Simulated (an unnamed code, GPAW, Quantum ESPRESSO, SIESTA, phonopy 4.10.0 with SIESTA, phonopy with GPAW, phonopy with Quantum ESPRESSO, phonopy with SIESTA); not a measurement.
# BaTiO3 (P4mm): modes at Γ in several programs, part 2 of 2

Wanted: relaxed cell and Γ modes of BaTiO3 (P4mm), from more than one program.

Quantum ESPRESSO 7.5; DFT LDA, scalar-relativistic, plane waves, JTH PAW pseudopotentials (first level; the others are named where they enter).

So far, highest optical zone-centre mode (no LO-TO term) (cm⁻¹): step 5 (force constants by phonopy, Quantum ESPRESSO LDA (own cell)) 510; step 8 (from forces to phonons, GPAW LDA (own cell)) 509.

The database entry behind the starting cell differs from later determinations by our own check (c/a about 0.6 % short), so it need not match the best structure at ambient conditions.

### 10. The level's own cell, SIESTA LDA DZP

A level has its own equilibrium cell, which is sought here; levels that aren't relaxed below take the first one's cell. Strictly confined atomic orbitals (DZP) keep the basis small; forces then carry an error of the basis and a ripple from the real-space grid.

This step: DFT LDA, numerical atomic orbitals (DZP), PseudoDojo norm-conserving pseudopotentials converted to PSML (SIESTA 5.4.2).

relax.py reads:

```python
import os
import numpy as np
from ase.io import read, write
from ase.units import Rydberg
from ase.calculators.siesta import Siesta
from ase.calculators.siesta.parameters import Species
from ase.constraints import FixSymmetry
from ase.optimize import BFGS
from ase.filters import FrechetCellFilter

def calculator(label):
    return Siesta(label='siesta', directory=label, command='mpirun -n 4 siesta < PREFIX.fdf > PREFIX.out', xc='PW92', basis_set='DZP',
                  energy_shift=0.005 * Rydberg, mesh_cutoff=800 * Rydberg, spin='non-polarized', pseudo_path=os.path.abspath('pseudo'), symlink_pseudos=True,
                  species=[Species(symbol=e, basis_set='DZP', pseudopotential=e + '.psml') for e in ['Ba', 'Ti', 'O']],
                  fdf_arguments={'kgrid.MonkhorstPack': ['6 0 0 0.0', '0 6 0 0.0', '0 0 6 0.0'], 'SCF.DM.Tolerance': 1e-6, 'MaxSCFIterations': 200, 'SCF.MustConverge': True,
                                 'ElectronicTemperature': '0.01 eV', 'SCF.Mixer.Weight': 0.2, 'SCF.Mixer.History': 8, 'Diag.ParallelOverK': True,
                                 'Grid.CellSampling': ['0.5 0.5 0.0', '0.5 0.0 0.5', '0.0 0.5 0.5']})

atoms = read('POSCAR')
atoms.set_constraint(FixSymmetry(atoms, symprec=1e-3))
atoms.calc = calculator('relax')
opt = BFGS(FrechetCellFilter(atoms), trajectory='relax.traj')
if not opt.run(fmax=0.002, steps=80):
    raise RuntimeError('relaxation not converged')
print('cell', atoms.cell.cellpar().round(4), 'volume per atom', round(atoms.get_volume() / len(atoms), 4))
```

POSCAR reads:

```
Ba Ti O 
 1.0000000000000000
     3.9352866000000000    0.0000000000000000    0.0000000000000000
     0.0000000000000000    3.9352866000000000    0.0000000000000000
     0.0000000000000000    0.0000000000000000    3.9897903000000001
 Ba  Ti  O  
   1   1   3
Direct
  0.0000000000000000  0.0000000000000000  0.0011882000000000
  0.5000000000000000  0.5000000000000000  0.4878666999999999
  0.5000000000000000  0.5000000000000000  0.0232506000000000
  0.5000000000000000  0.0000000000000000  0.5153473000000000
  0.0000000000000000  0.5000000000000000  0.5153473000000000
```

Run with:

```console
> python relax.py
```

The steps of the relaxation:

```
step  energy less that of the first step (eV)  largest force (eV/Å)  volume (Å³)
   1                                   0.0000                0.0902        61.79
   2                                  -0.0008                0.0777        61.86
   3                                  -0.0034                0.0483        62.29
   4                                  -0.0034                0.0422        62.32
   5                                  -0.0036                0.0117        62.37
   6                                  -0.0036                0.0093        62.36
   7                                  -0.0036                0.0061        62.35
   8                                  -0.0036                0.0041        62.36
   9                                  -0.0036                0.0019        62.36
  10                                  -0.0036                0.0006        62.37
```

```
conventional cell, symmetrised  before  after  change
                         a (Å)   3.935  3.949  +0.3 %
                         b (Å)   3.935  3.949  +0.3 %
                         c (Å)   3.990  3.999  +0.2 %
              volume (Å³/atom)   12.36  12.47  +0.9 %
```

The relaxed structure:

```xyz
5
Lattice="3.9489 0.0000 0.0000 0.0000 3.9489 0.0000 0.0000 0.0000 3.9995" Properties=species:S:1:pos:R:3 pbc="T T T"
Ba    0.0000    0.0000    0.0137
Ti    1.9745    1.9745    1.9513
O     1.9745    1.9745    0.0924
O     1.9745    0.0000    2.0568
O     0.0000    1.9745    2.0568
```

Worked out from the results:

- volume per atom: 12.47 Å³

Its volume is 0.9 % above that of the first level.

### 11. Displaced cells, SIESTA LDA DZP (own cell)

forces.py reads:

```python
import os
import numpy as np
from ase.io import read, write
from ase.units import Rydberg
from ase.calculators.siesta import Siesta
from ase.calculators.siesta.parameters import Species
from glob import glob

def calculator(label):
    return Siesta(label='siesta', directory=label, command='mpirun -n 4 siesta < PREFIX.fdf > PREFIX.out', xc='PW92', basis_set='DZP',
                  energy_shift=0.005 * Rydberg, mesh_cutoff=800 * Rydberg, spin='non-polarized', pseudo_path=os.path.abspath('pseudo'), symlink_pseudos=True,
                  species=[Species(symbol=e, basis_set='DZP', pseudopotential=e + '.psml') for e in ['Ba', 'Ti', 'O']],
                  fdf_arguments={'kgrid.MonkhorstPack': ['6 0 0 0.0', '0 6 0 0.0', '0 0 6 0.0'], 'SCF.DM.Tolerance': 1e-6, 'MaxSCFIterations': 200, 'SCF.MustConverge': True,
                                 'ElectronicTemperature': '0.01 eV', 'SCF.Mixer.Weight': 0.2, 'SCF.Mixer.History': 8, 'Diag.ParallelOverK': True,
                                 'Grid.CellSampling': ['0.5 0.5 0.0', '0.5 0.0 0.5', '0.0 0.5 0.5']})

forces = []
for name in sorted(glob('POSCAR-*')):
    atoms = read(name, format='vasp')
    atoms.calc = calculator(name.replace('POSCAR', 'disp'))
    forces.append(atoms.get_forces())
    print(name, 'energy', round(atoms.get_potential_energy(), 6), 'eV  largest force', round(float(abs(forces[-1]).max()), 5), 'eV/A', flush=True)
np.save('forces.npy', np.array(forces))
```

POSCAR reads:

```
Ba Ti O 
 1.0000000000000000
     3.9489486000000000    0.0000000000000000    0.0000000000000000
     0.0000000000000000    3.9489486000000000    0.0000000000000000
     0.0000000000000000    0.0000000000000000    3.9994609999999997
 Ba  Ti  O  
   1   1   3
Direct
  0.0000000000000000  0.0000000000000000  0.0034258000000000
  0.5000000000000000  0.5000000000000000  0.4879006000000001
  0.5000000000000000  0.5000000000000000  0.0230991000000000
  0.5000000000000000  0.0000000000000000  0.5142592000000001
  0.0000000000000000  0.5000000000000000  0.5142592000000001
```

displace.py reads:

```python
import phonopy
from phonopy.interface.calculator import read_crystal_structure, write_supercells_with_displacements

cell, info = read_crystal_structure('POSCAR', interface_mode='vasp')
ph = phonopy.Phonopy(cell, supercell_matrix=[1, 1, 1], primitive_matrix='P')
ph.generate_displacements(distance=0.02)
write_supercells_with_displacements('vasp', ph.supercell, ph.supercells_with_displacements)
ph.save('phonopy_disp.yaml')
print(len(ph.supercells_with_displacements), 'displaced supercells of', len(ph.supercell), 'atoms')
```

Run with:

```console
> python displace.py
> python forces.py
```

Numbers from this step:

```yaml
net_force_left_over_by_displaced_cell: 4.00e-5, 1.10e-4, 6.60e-4, 5.20e-4, 0.00154, 0.00182, 3.00e-4, 2.80e-4 eV/Å
```

The largest force components lie between 0.084 and 0.18 eV/Å.

### 12. From forces to phonons, SIESTA LDA DZP (own cell)

phonons.py reads:

```python
import numpy as np
import phonopy

ph = phonopy.load('phonopy_disp.yaml', produce_fc=False, is_nac=False)
f = np.load('forces.npy')
ph.forces = f - f.mean(axis=1, keepdims=True)
ph.produce_force_constants()
ph.symmetrize_force_constants()
ph.run_qpoints([[0, 0, 0]])
print('THz', np.round(ph.qpoints.frequencies[0], 3))
ph.set_irreps([0, 0, 0], degeneracy_tolerance=0.05)
ph.show_irreps()
```

Run with:

```console
> python phonons.py
```

Worked out from the results:

```
highest optical zone-centre mode (no LO-TO term) : 521.6 cm⁻¹
lowest optical zone-centre mode                  : -126.8 cm⁻¹
```

No LO-TO term; unit eigenvectors of the mass-weighted matrix. The modes at Γ (shares of kinetic energy by element, %) (negative means imaginary):

```
mode  frequency (cm⁻¹)  Ba %  Ti %  O %
   1            -126.8     0    52   47
   2            -126.8     0    52   47
   3               0.0    59    21   21
   4               0.0    59    21   21
   5               0.0    59    21   21
   6             196.2    41    30   29
   7             199.5    41    25   34
   8             199.5    41    25   34
   9             290.2     0    50   50
  10             315.7     0     0  100
  11             315.7     0     0  100
  12             316.6     0     0  100
  13             491.4     0     2   98
  14             491.4     0     2   98
  15             521.6     0     0  100
```

The highest optical mode goes from 510 cm⁻¹ in the first level to 522 cm⁻¹, in a cell 0.9 % larger.

### 13. The two compared: Quantum ESPRESSO LDA JTH PAW 50 (own cell) and SIESTA LDA DZP (own cell)

Modes are paired by rank here, not by symmetry.

Worked out from the results:

```
root-mean-square difference : 18.05 cm⁻¹
largest difference          : 25.07 cm⁻¹
```

Mode numbers are those of the first run; the acoustic modes at Γ are left out. Frequencies side by side, by row:

```
q (reciprocal lattice)  mode  Quantum ESPRESSO LDA JTH PAW 50 (own cell) (cm⁻¹)  SIESTA LDA DZP (own cell) (cm⁻¹)
                 0 0 0     1                                             -101.8                            -126.8
                 0 0 0     2                                             -101.8                            -126.8
                 0 0 0     6                                              180.3                             196.2
                 0 0 0     7                                              184.3                             199.5
                 0 0 0     8                                              184.3                             199.5
                 0 0 0     9                                              278.1                             290.2
                 0 0 0    10                                              294.8                             315.7
                 0 0 0    11                                              294.8                             315.7
                 0 0 0    12                                              295.4                             316.6
                 0 0 0    13                                              478.5                             491.4
                 0 0 0    14                                              478.5                             491.4
                 0 0 0    15                                              509.7                             521.6
```

The largest difference on the solved modes is 25.1 cm⁻¹, 4.9 % of the first level's highest frequency, between 102i and 127i cm⁻¹ as paired by rank.

### 14. All levels side by side

Results are set side by side.

Optical modes at the zone centre, no LO-TO term. Levels:

```
                                     level  volume (Å³/atom)  highest (cm⁻¹)  median (cm⁻¹)  lowest optical (cm⁻¹)  imaginary modes
Quantum ESPRESSO LDA JTH PAW 50 (own cell)             12.36           509.7          286.4                 -101.8                2
                   GPAW LDA 650 (own cell)             12.38           508.6          282.5                  -98.5                2
                 SIESTA LDA DZP (own cell)             12.47           521.6          302.9                 -126.8                2
```

The highest mode spans 508.6 to 521.6 cm⁻¹ over the rows.

### 15. What came out

* space group after relaxation: P4mm
* highest and lowest optical mode, Quantum ESPRESSO LDA JTH PAW 50 (own cell): 510 and -102 cm⁻¹
* highest and lowest optical mode, GPAW LDA 650 (own cell): 509 and -98 cm⁻¹
* highest and lowest optical mode, SIESTA LDA DZP (own cell): 522 and -127 cm⁻¹
* highest optical zone-centre mode (no LO-TO term) (first level): 509.7 cm⁻¹

What this shows: With Quantum ESPRESSO LDA the optical modes of BaTiO3 at the zone centre run from 102i to 510 cm⁻¹, so the structure is a saddle point at this level. Without the LO-TO term the highest polar mode is the transverse one. Each in its own relaxed cell, GPAW LDA 650 misses Quantum ESPRESSO LDA JTH PAW 50 by 0.50 %, and SIESTA LDA DZP, the farthest, misses it by 3.5 % of its highest frequency (root mean square). GPAW LDA 650 (own cell) and SIESTA LDA DZP (own cell) stand 4.0 % apart by the same measure. Imaginary modes count as negative numbers here; near zero a small change of the force constants moves a frequency far, so these shares overstate differences in soft modes and another measure could rank the levels otherwise. Where modes are paired by rank, a crossing of modes can hide larger changes than these shares show. Every level has imaginary modes at the zone centre, so this structure is a saddle point. No LO-TO term was added to the displaced-cell results, so polar modes near Γ lack their splitting. These are harmonic frequencies at zero temperature: anharmonic shifts and linewidths and thermal expansion are left out. Spin-orbit coupling is left out, which can matter for the heavy elements here. The unnamed code's run uses PAW files made for PBE under another functional.

[Host names and launcher messages were left out of these logs when they were recorded.]

[Logs are printed without paths, hosts, clocks, repeated set-up lines and the standing remarks that a program may print on its own settings, such as how far it seeks lower states.]

[Hosts, paths, dates, database ids (printed as entryN), source tags and the programs' standing remarks are cut or masked in the printed files.]
